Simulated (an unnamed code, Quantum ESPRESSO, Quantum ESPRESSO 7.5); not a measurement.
## Cr(110), 5 layers against a metal electrode

How does the Fermi level of Cr(110), 5 layers move as charge is added against a counter-electrode?

Calculated with Quantum ESPRESSO 7.5; plane-wave DFT, PBEsol, GBRV ultrasoft pseudopotentials (geometry by the unnamed code with PAW datasets; geometry under PBE).

Experimental background.

“Anisotropic work function of elemental crystals” (2019, arxiv:1902.07811) quotes from earlier work for Cr (polycrystalline sample, no single face): work function, loosely compared (polycrystalline sample, no single face) 4.5 eV.

### Step 1. The structure

The cell holds 5 atoms: 5 Cr. Its edges and angles: a = 2.494 Å, b = 2.494 Å, c = 23.146 Å, α = 90.0°, β = 90.0°, γ = 70.5°. It derives from Cr. Vacuum lies along c.

This run has no spin polarisation, although Cr can carry a moment. A spin-polarised state was not tried and may lie lower.

### Step 2. Relaxation with the unnamed code

A relaxation in the unnamed code fixes the structure of this slab for the runs on it.

File input.yaml:

```yaml
crystal:
  lattice:
    - [2.0364675298, -1.44, 0.0]
    - [2.0364675298, 1.44, 0.0]
    - [0.0, 0.0, 23.1458701193]
  atoms:
    - { symbol: Cr, position: [0.0, 0.0, 0.3240318883] }
    - { symbol: Cr, position: [0.5, 0.5, 0.4120159441] }
    - { symbol: Cr, position: [0.0, 0.0, 0.5] }
    - { symbol: Cr, position: [0.5, 0.5, 0.5879840559] }
    - { symbol: Cr, position: [0.0, 0.0, 0.6759681117] }
kpoints:
  mp_grid: { grid: [12, 12, 1] }
hamiltonian:
  xc: pbe
scf:
  occupations: { method: fermi_dirac, width: 0.1 }
  convergence: { dr2_threshold: 1.0e-08 }
efield:
  axis: 3
  dipole_correction: true
  ramp_position: 0.97
  ramp_width: 0.04
relax:
  f_tol: 0.01
  constraints: [{ sites: [0, 1, 2] }]
output:
  write_potential: true
  write_density: true
  volumetric_format: npy
```

Started as:

```
> dft run input.yaml --threads 4 --pin off --max-ram 8192MiB --backend cpu --events-out ev --progress --plain --runs-dir out
```

Numbers of over 12 decimals in the logs are rounded to 6 here.

Log:

```text
Engine: dft, aarch64-unknown-linux-gnu
Pseudopotentials: kind: paw
Pseudopotential: Cr, paw, valence charge 14, recommended cutoff 420 eV (normal), Cr.paw
Functional definition: PBE
  parameter kappa = 0.804
  parameter beta = 0.066725
  exchange = pbe_x(kappa = kappa, mu = beta*pi^2/3)
  correlation = pbe_c(beta = beta)
Crystal: 5 atoms, lattice volume = 135.751 Å³
Basis set: ecut = 420 eV, 2627 PW (Γ), exchange–correlation on 36×36×320 points (8 copies of the dense FFT grid, shifted against one another)
Bands: 42, of which v1, the nominal top of the filled ones, is band 35 counted from 1 (34 counted from 0)
Symmetry: 4 space group operations
k-points: 43 of 144
Non-local potential: Cr, projectors of the file, l = 0: 3, l = 1: 2, l = 2: 3, l = 3: 1
PAW form: soft (Blöchl's): semilocal exchange-correlation on the pseudo side does not see the compensation charge
PAW one-centre angular grid: Cr, 590 points (default); XC on 64 Gauss nodes
Initial density: superposition of atomic densities (neutral atoms: chi_scale 0, normalization atom), corrected by the library's trained network
Initial wavefunctions: pseudopotential atomic-orbital guess
Functional: x = pbe(κ = 0.804, μ = 0.219515), c = pbe(β = 0.066725)
SCF iter   1: F=—  HF=-16886.275650 eV  |F-HF|=—  |Δ(HF+E_count)|=         —  Δρ=7.39e-3  dr2=8.39e-1  ethr=1.77e-3  p=-0.001 e·Å  D=-1.10e-3 V/Å  ΔV_dip=0.03 eV  dr2_dipole=3.12e-3  V_vac-E_F(+/−)=4.39/4.37 eV  ⟨swp⟩=8.1  Hψ=16973  notcnv=0
efield: sawtooth ramp at fractional position 0.9700 (set: `efield.ramp_position`, or a place that a band, a saddle search or an elastic batch's reference lends), width 0.0400; the density the first Hamiltonian is built on has a dipole p = -0.001 e·Å; the dipole correction subtracts the counter field D = -1.10e-3 V/Å, which shifts the + side's vacuum level by +0.03 eV against the − side's; the planar-averaged density in the ramp window peaks in size at 7.4e-5 e/Å³
automatic band count: the SCF goes on with 49 bands, as 42 were too few: the levels above may hold too much charge
preconditioner: auto → LDOS  [metal: Δε(μ)=0.011 eV  Ē_g=3.863 eV  σ=0.100 eV  W_gap=0.03  n_scr=18 (ndim 8)  ℏωp=17.5 eV  f_vac=0.497  D(μ)=5.08/eV (n_scr^D=18)  β→1.0]
SCF iter   2: F=—  HF=-16886.264219 eV  |F-HF|=—  |Δ(HF+E_count)|=   1.14e-2  Δρ=3.18e-3  dr2=6.35e-2  ethr=1.20e-3  p=-0.000 e·Å  D=-7.91e-5 V/Å  ΔV_dip=0.00 eV  dr2_dipole=4.00e-6  V_vac-E_F(+/−)=4.79/4.79 eV  ⟨swp⟩=1.7  Hψ=2600  notcnv=0
SCF iter   3: F=—  HF=-16886.263110 eV  |F-HF|=—  |Δ(HF+E_count)|=   1.11e-3  Δρ=2.99e-3  dr2=1.38e-2  ethr=9.07e-5  p=-0.000 e·Å  D=-6.90e-5 V/Å  ΔV_dip=0.00 eV  dr2_dipole=4.76e-6  V_vac-E_F(+/−)=4.79/4.79 eV  ⟨swp⟩=2.1  Hψ=3353  notcnv=0
SCF iter   4: F=—  HF=-16886.261329 eV  |F-HF|=—  |Δ(HF+E_count)|=   1.78e-3  Δρ=5.17e-4  dr2=6.37e-4  ethr=1.97e-5  p=-0.000 e·Å  D=-6.15e-5 V/Å  ΔV_dip=0.00 eV  dr2_dipole=3.80e-6  V_vac-E_F(+/−)=4.81/4.81 eV  ⟨swp⟩=2.3  Hψ=2803  notcnv=0
SCF iter   5: F=—  HF=-16886.261334 eV  |F-HF|=—  |Δ(HF+E_count)|=   4.95e-6  Δρ=3.84e-4  dr2=2.30e-4  ethr=9.10e-7  p=-0.000 e·Å  D=-6.72e-6 V/Å  ΔV_dip=0.00 eV  dr2_dipole=8.90e-8  V_vac-E_F(+/−)=4.86/4.86 eV  ⟨swp⟩=3.0  Hψ=3483  notcnv=0
SCF iter   6: F=—  HF=-16886.261300 eV  |F-HF|=—  |Δ(HF+E_count)|=   3.41e-5  Δρ=1.15e-4  dr2=2.39e-5  ethr=3.29e-7  p=0.000 e·Å  D=2.76e-6 V/Å  ΔV_dip=-0.00 eV  dr2_dipole=3.31e-7  V_vac-E_F(+/−)=4.87/4.87 eV  ⟨swp⟩=2.0  Hψ=2725  notcnv=0
SCF iter   7: F=—  HF=-16886.261308 eV  |F-HF|=—  |Δ(HF+E_count)|=   8.26e-6  Δρ=4.83e-5  dr2=5.22e-6  ethr=3.41e-8  p=0.000 e·Å  D=1.50e-6 V/Å  ΔV_dip=-0.00 eV  dr2_dipole=3.59e-8  V_vac-E_F(+/−)=4.87/4.87 eV  ⟨swp⟩=2.1  Hψ=2803  notcnv=0
SCF iter   8: F=—  HF=-16886.261322 eV  |F-HF|=—  |Δ(HF+E_count)|=   1.36e-5  Δρ=1.63e-5  dr2=4.16e-7  ethr=7.46e-9  p=0.000 e·Å  D=3.24e-7 V/Å  ΔV_dip=-0.00 eV  dr2_dipole=1.14e-9  V_vac-E_F(+/−)=4.88/4.88 eV  ⟨swp⟩=2.1  Hψ=2616  notcnv=0
SCF iter   9: F=—  HF=-16886.261322 eV  |F-HF|=—  |Δ(HF+E_count)|=   1.90e-7  Δρ=5.08e-6  dr2=3.84e-8  ethr=5.94e-10  p=0.000 e·Å  D=2.76e-8 V/Å  ΔV_dip=-0.00 eV  dr2_dipole=2.75e-12  V_vac-E_F(+/−)=4.88/4.88 eV  ⟨swp⟩=2.4  Hψ=2984  notcnv=0
SCF iter  10: F=-16886.261322 eV  HF=-16886.261322 eV  |F-HF|=4.26e-10  |Δ(HF+E_count)|=   1.34e-8  Δρ=1.92e-6  dr2=4.86e-9  ethr=1.43e-11  p=0.000 e·Å  D=1.39e-7 V/Å  ΔV_dip=-0.00 eV  dr2_dipole=2.57e-11  V_vac-E_F(+/−)=4.88/4.88 eV  ⟨swp⟩=10.0  Hψ=13176  notcnv=0
SCF 1 converged in 10 iterations: F = -16886.261322 eV  dr2 = 4.86e-9
  greatest PAW one-centre occupation: 1.000 electrons in one spin orbital (limit 2), on the Cr atom at site 1 (counted from 0), in its partial waves of l = 0
relax step   1: F+E_penalty+E_count = -16886.26132197 eV  Δ(F+E_penalty+E_count) = +0.000e0 eV  max|allowed force component| = 7.293e-1 eV/Å  Δτ_max = 0.0000 Å  (10 SCF iters, accepted)
Bands: 49, of which v1, the nominal top of the filled ones, is band 35 counted from 1 (34 counted from 0)
Initial density: handed on by an earlier stage of this run
Initial wavefunctions: those handed on with the density
iter 1 solved again at ethr=1.54e-3 eV; its pass at ethr=3.10e-3 eV (dr2=1.08e0 eV) is discarded
SCF iter   1: F=—  HF=-16886.345196 eV  |F-HF|=—  |Δ(HF+E_count)|=         —  Δρ=1.57e-2  dr2=1.04e0  ethr=1.54e-3  p=-0.000 e·Å  D=-2.02e-6 V/Å  ΔV_dip=0.00 eV  dr2_dipole=9.12e-2  V_vac-E_F(+/−)=4.88/4.88 eV  ⟨swp⟩=1.0  Hψ=7403  notcnv=0
efield: sawtooth ramp at fractional position 0.9700 (set: `efield.ramp_position`, or a place that a band, a saddle search or an elastic batch's reference lends), width 0.0400; the density the first Hamiltonian is built on has a dipole p = -0.000 e·Å; the dipole correction subtracts the counter field D = -2.02e-6 V/Å, which shifts the + side's vacuum level by +0.00 eV against the − side's; the planar-averaged density in the ramp window peaks in size at 1.2e-5 e/Å³
preconditioner: auto → LDOS  [metal: Δε(μ)=0.012 eV  Ē_g=3.925 eV  σ=0.100 eV  W_gap=0.03  n_scr=18 (ndim 8)  ℏωp=17.5 eV  f_vac=0.502  D(μ)=5.03/eV (n_scr^D=18)  β→1.0]
SCF iter   2: F=—  HF=-16886.325560 eV  |F-HF|=—  |Δ(HF+E_count)|=   1.96e-2  Δρ=1.08e-2  dr2=2.30e-1  ethr=1.49e-3  p=0.001 e·Å  D=1.35e-3 V/Å  ΔV_dip=-0.03 eV  dr2_dipole=6.42e-4  V_vac-E_F(+/−)=4.85/4.88 eV  ⟨swp⟩=2.0  Hψ=2568  notcnv=0
SCF iter   3: F=—  HF=-16886.311750 eV  |F-HF|=—  |Δ(HF+E_count)|=   1.38e-2  Δρ=5.23e-3  dr2=3.87e-2  ethr=3.29e-4  p=0.004 e·Å  D=4.73e-3 V/Å  ΔV_dip=-0.11 eV  dr2_dipole=7.82e-4  V_vac-E_F(+/−)=4.77/4.88 eV  ⟨swp⟩=2.0  Hψ=3345  notcnv=0
[...]
SCF iter   6: F=—  HF=-16886.318269 eV  |F-HF|=—  |Δ(HF+E_count)|=   1.46e-5  Δρ=2.26e-4  dr2=7.34e-5  ethr=3.63e-7  p=0.005 e·Å  D=6.15e-3 V/Å  ΔV_dip=-0.14 eV  dr2_dipole=4.28e-6  V_vac-E_F(+/−)=4.73/4.88 eV  ⟨swp⟩=2.0  Hψ=2858  notcnv=0
SCF iter   7: F=—  HF=-16886.318286 eV  |F-HF|=—  |Δ(HF+E_count)|=   1.75e-5  Δρ=7.72e-5  dr2=9.47e-6  ethr=1.05e-7  p=0.005 e·Å  D=6.18e-3 V/Å  ΔV_dip=-0.14 eV  dr2_dipole=3.38e-7  V_vac-E_F(+/−)=4.73/4.88 eV  ⟨swp⟩=3.0  Hψ=3363  notcnv=0
SCF iter   8: F=—  HF=-16886.318281 eV  |F-HF|=—  |Δ(HF+E_count)|=   5.03e-6  Δρ=1.56e-5  dr2=6.65e-7  ethr=1.35e-8  p=0.005 e·Å  D=6.21e-3 V/Å  ΔV_dip=-0.14 eV  dr2_dipole=1.97e-7  V_vac-E_F(+/−)=4.73/4.88 eV  ⟨swp⟩=2.1  Hψ=2990  notcnv=0
SCF iter   9: F=—  HF=-16886.318282 eV  |F-HF|=—  |Δ(HF+E_count)|=   2.32e-7  Δρ=1.42e-5  dr2=3.05e-7  ethr=9.49e-10  p=0.005 e·Å  D=6.23e-3 V/Å  ΔV_dip=-0.14 eV  dr2_dipole=1.83e-8  V_vac-E_F(+/−)=4.73/4.88 eV  ⟨swp⟩=3.0  Hψ=4090  notcnv=0
SCF iter  10: F=—  HF=-16886.318282 eV  |F-HF|=—  |Δ(HF+E_count)|=   2.93e-8  Δρ=4.63e-6  dr2=2.85e-8  ethr=4.36e-10  p=0.005 e·Å  D=6.24e-3 V/Å  ΔV_dip=-0.14 eV  dr2_dipole=1.15e-9  V_vac-E_F(+/−)=4.73/4.88 eV  ⟨swp⟩=2.0  Hψ=2696  notcnv=0
SCF iter  11: F=-16886.318282 eV  HF=-16886.318282 eV  |F-HF|=2.16e-9  |Δ(HF+E_count)|=   7.28e-9  Δρ=1.65e-6  dr2=4.16e-9  ethr=1.43e-11  p=0.005 e·Å  D=6.25e-3 V/Å  ΔV_dip=-0.14 eV  dr2_dipole=7.02e-11  V_vac-E_F(+/−)=4.73/4.88 eV  ⟨swp⟩=9.9  Hψ=12992  notcnv=0
SCF 3 converged in 11 iterations: F = -16886.318282 eV  dr2 = 4.16e-9
relax step   3: F+E_penalty+E_count = -16886.31828157 eV  Δ(F+E_penalty+E_count) = -1.041e-2 eV  max|allowed force component| = 1.752e-2 eV/Å  Δτ_max = 0.0643 Å  (11 SCF iters, accepted)
SCF iter   1: F=—  HF=-16886.318313 eV  |F-HF|=—  |Δ(HF+E_count)|=         —  Δρ=5.00e-4  dr2=9.61e-4  ethr=1.15e-5  p=0.005 e·Å  D=6.25e-3 V/Å  ΔV_dip=-0.14 eV  dr2_dipole=2.27e-5  V_vac-E_F(+/−)=4.73/4.88 eV  ⟨swp⟩=1.9  Hψ=3268  notcnv=0
efield: sawtooth ramp at fractional position 0.9700 (set: `efield.ramp_position`, or a place that a band, a saddle search or an elastic batch's reference lends), width 0.0400; the density the first Hamiltonian is built on has a dipole p = 0.005 e·Å; the dipole correction subtracts the counter field D = 6.25e-3 V/Å, which shifts the + side's vacuum level by -0.14 eV against the − side's; the planar-averaged density in the ramp window peaks in size at 1.3e-5 e/Å³
preconditioner: auto → LDOS  [metal: Δε(μ)=0.023 eV  Ē_g=3.952 eV  σ=0.100 eV  W_gap=0.06  n_scr=18 (ndim 8)  ℏωp=17.5 eV  f_vac=0.503  D(μ)=4.93/eV (n_scr^D=18)  β→1.0]
SCF iter   2: F=—  HF=-16886.318282 eV  |F-HF|=—  |Δ(HF+E_count)|=   3.11e-5  Δρ=3.70e-4  dr2=2.87e-4  ethr=1.37e-6  p=0.005 e·Å  D=6.19e-3 V/Å  ΔV_dip=-0.14 eV  dr2_dipole=2.21e-8  V_vac-E_F(+/−)=4.73/4.88 eV  ⟨swp⟩=1.2  Hψ=2459  notcnv=0
SCF iter   3: F=—  HF=-16886.318268 eV  |F-HF|=—  |Δ(HF+E_count)|=   1.35e-5  Δρ=1.67e-4  dr2=4.11e-5  ethr=4.10e-7  p=0.005 e·Å  D=6.12e-3 V/Å  ΔV_dip=-0.14 eV  dr2_dipole=2.53e-7  V_vac-E_F(+/−)=4.73/4.88 eV  ⟨swp⟩=2.0  Hψ=2738  notcnv=0
SCF iter   4: F=—  HF=-16886.318303 eV  |F-HF|=—  |Δ(HF+E_count)|=   3.54e-5  Δρ=2.32e-5  dr2=1.56e-6  ethr=5.88e-8  p=0.005 e·Å  D=6.15e-3 V/Å  ΔV_dip=-0.14 eV  dr2_dipole=2.71e-7  V_vac-E_F(+/−)=4.73/4.88 eV  ⟨swp⟩=2.0  Hψ=2888  notcnv=0
SCF iter   5: F=—  HF=-16886.318307 eV  |F-HF|=—  |Δ(HF+E_count)|=   3.81e-6  Δρ=8.92e-6  dr2=3.83e-7  ethr=2.23e-9  p=0.005 e·Å  D=6.15e-3 V/Å  ΔV_dip=-0.14 eV  dr2_dipole=1.47e-7  V_vac-E_F(+/−)=4.73/4.88 eV  ⟨swp⟩=3.0  Hψ=3190  notcnv=0
SCF iter   6: F=—  HF=-16886.318307 eV  |F-HF|=—  |Δ(HF+E_count)|=   5.53e-8  Δρ=6.59e-6  dr2=8.58e-8  ethr=5.46e-10  p=0.005 e·Å  D=6.15e-3 V/Å  ΔV_dip=-0.14 eV  dr2_dipole=1.62e-8  V_vac-E_F(+/−)=4.73/4.88 eV  ⟨swp⟩=2.0  Hψ=2931  notcnv=0
SCF iter   7: F=—  HF=-16886.318307 eV  |F-HF|=—  |Δ(HF+E_count)|=   1.12e-8  Δρ=2.99e-6  dr2=1.91e-8  ethr=1.23e-10  p=0.005 e·Å  D=6.15e-3 V/Å  ΔV_dip=-0.14 eV  dr2_dipole=2.49e-9  V_vac-E_F(+/−)=4.73/4.88 eV  ⟨swp⟩=2.6  Hψ=3162  notcnv=0
SCF iter   8: F=-16886.318307 eV  HF=-16886.318307 eV  |F-HF|=5.28e-10  |Δ(HF+E_count)|=  3.20e-10  Δρ=5.95e-7  dr2=8.52e-10  ethr=1.43e-11  p=0.005 e·Å  D=6.15e-3 V/Å  ΔV_dip=-0.14 eV  dr2_dipole=2.07e-10  V_vac-E_F(+/−)=4.73/4.88 eV  ⟨swp⟩=9.3  Hψ=12167  notcnv=0
SCF 4 converged in 8 iterations: F = -16886.318307 eV  dr2 = 8.52e-10
relax step   4: F+E_penalty+E_count = -16886.31830734 eV  Δ(F+E_penalty+E_count) = -2.577e-5 eV  max|allowed force component| = 1.075e-3 eV/Å  Δτ_max = 0.0034 Å  (8 SCF iters, accepted)
NSCF: frozen V_eff on 43 k-points
the band table was solved once a step of the walk had ended and its energy, with any forces and stress, was formed, with the checks that follow a solve (8803 applications of the Hamiltonian). They found nothing against the state; the energy, forces and stress were not computed again (output.eigenvalues in the input reference)
WARN: The output density's exchange-correlation potential varies sharply where the density is thin. Do not read a vacuum level from v_tot or v_xc, or from such a field of the output density. On a cell that repeats whose density bears no net charge and no dipole along the vacuum's axis use v_es (v_loc + v_h of the components); under efield.dipole_correction with no amplitude use v_es + v_field, which holds any externa [...]
SCF converged after 8 iterations
Free energy (F): -16886.318307 eV
Harris-Foulkes:  -16886.318307 eV  (|F-HF|=5.28e-10)
Internal energy: -16886.150598 eV  (E = F + TS)
E sigma→0 (E₀):  -16886.234453 eV
Entropy (-TS):   -0.167710 eV (-33.542 meV/atom)
Fermi energy:    5.651626 eV
Dipole field:    D = 0.006122 V/Å  (p = 0.004593 e·Å, saw-weighted, corrected)
Work function:   Φ+ = 4.7345 eV   Φ− = 4.8762 eV
Levels:          The Fermi level and band energies are counted from a zero that moves with the ramp; work functions are not
--- Per-component energies (eV) ---
  E_band       = -1677.986095
  E_kinetic    = 1711.564585
  E_local      = -101952.303776  (includes V_loc(G=0)·N_el)
  E_nonlocal   = 394.651317
  E_hartree    = 50127.528274
  E_xc         = -696.803107
  E_vxc        = -888.688805  (∫ρ·V_xc dr)
  E_paw        = -5975.189333  (= ΣΔE_a)
  E_vpaw       = -1198.189759  (= ΣTr[D̂ρ^β])
  E_aug_tail   = 0.001841  (compensation charges beyond the density's cutoff)
  E_efield     = 0.000014  (sawtooth field / dipole correction)
  E_vefield    = -0.082357  (∫n·V_field dr)
  E_ewald      = 39504.399587
  E_smearing   = -0.167710  (= −TS)
  E_closure    = -0.000000  (closes the sum)
  Σ components = -16886.318307   (vs F -16886.318307, Δ=0.00e0)
--- Forces (eV/Å), atoms counted from 1 ---
  atom   1  Cr     0.00000000     0.00000000     0.74685235
  atom   2  Cr     0.00000000     0.00000000    -0.49200687
  atom   3  Cr     0.00000000     0.00000000    -0.25415124
  atom   4  Cr     0.00000000     0.00000000    -0.00107469
  atom   5  Cr     0.00000000     0.00000000     0.00038055
  max |Σ_I F_I| component: 1.06e-7 eV/Å
--- Band table (eV; the first three rows and the last of 43) ---
  k-point 0: bands = [... 31 lower, 4.7493, 4.7782, 4.8546, 4.8558, 5.5161, 5.7858, 6.4299, 6.5440, ... 10 higher]
  k-point 1: bands = [... 31 lower, 4.5944, 4.7333, 4.9311, 5.0873, 5.4325, 5.7311, 5.9487, 6.3937, ... 10 higher]
  k-point 2: bands = [... 31 lower, 4.5400, 4.5607, 4.8794, 5.0970, 5.3889, 5.5555, 6.1294, 6.3405, ... 10 higher]
  k-point 42: bands = [... 31 lower, 5.3959, 6.1844, 6.2037, 6.2577, 6.7355, 6.7402, 6.9539, 7.5865, ... 10 higher]
--- Relaxed structure (4 steps of the walk, 4 accepted, 0 SCFs on fresh bases) ---
  F+E_penalty+E_count = -16886.31830734 eV   max|allowed force component| = 1.075e-3 eV/Å
  atoms:
    - { symbol: Cr, position: [0.0, 0.0, 0.324032] }
    - { symbol: Cr, position: [0.5, 0.5, 0.412016] }
    - { symbol: Cr, position: [0.0, 0.0, 0.500000] }
    - { symbol: Cr, position: [0.5, 0.5, 0.586691] }
    - { symbol: Cr, position: [0.0, 0.0, 0.668790] }
```

Elapsed: 26 s, on 4 threads of Arm Neoverse V2, shared host; peak memory 0.55 GiB; 1.7 min of CPU time.

Relaxation path:

```
step  energy less that of the first step (eV)  largest force component (eV/Å)
   1                                   0.0000                          0.7293
   2                                  -0.0466                          0.3419
   3                                  -0.0570                          0.0175
   4                                  -0.0570                          0.0011
```

The atoms that moved most (Å):

| atom | dx | dy | dz | length |
| --- | --- | --- | --- | --- |
| Cr5 | 0.000 | 0.000 | -0.166 | 0.166 |
| Cr4 | 0.000 | 0.000 | -0.030 | 0.030 |

Final coordinates:

```cif
data_structure
_symmetry_space_group_name_H-M 'P 1'
_symmetry_Int_Tables_number 1
_cell_length_a 2.4942
_cell_length_b 2.4942
_cell_length_c 23.1459
_cell_angle_alpha 90.000
_cell_angle_beta 90.000
_cell_angle_gamma 70.529
_cell_volume 135.75
loop_
_atom_site_label
_atom_site_type_symbol
_atom_site_fract_x
_atom_site_fract_y
_atom_site_fract_z
_atom_site_occupancy
Cr1 Cr 0.00000 0.00000 0.32403 1
Cr2 Cr 0.50000 0.50000 0.41202 1
Cr3 Cr 0.00000 0.00000 0.50000 1
Cr4 Cr 0.50000 0.50000 0.58669 1
Cr5 Cr 0.00000 0.00000 0.66879 1
```

The relaxation lowers the energy by 11 meV an atom. Held were the atoms numbered 1, 2 and 3; the forces quoted are those on the free ones.

This step gave:

```
free energy                     : -16886.3183 eV
energy at zero smearing         : -16886.2345 eV
smearing term TS                : 0.1677 eV
Fermi energy                    : 5.652 eV
symmetry operations             : 4
work function of the upper face : 4.734 eV
work function of the lower face : 4.876 eV
dipole along the normal         : 0.004593 e·Å
```

(Continued in part 2 of 6.)

[Logs are printed without paths, hosts, clocks, repeated set-up lines and the standing remarks that a program may print on its own settings, such as how far it seeks lower states.]

[Hosts, paths, dates, database ids (printed as entryN), source tags and the programs' standing remarks are cut or masked in the printed files.]

[Maps of the electrostatic potential energy from the unnamed code leave out the sawtooth potential of an applied field or a dipole correction, so their vacuum need not be flat; planar profiles and work functions include it.]
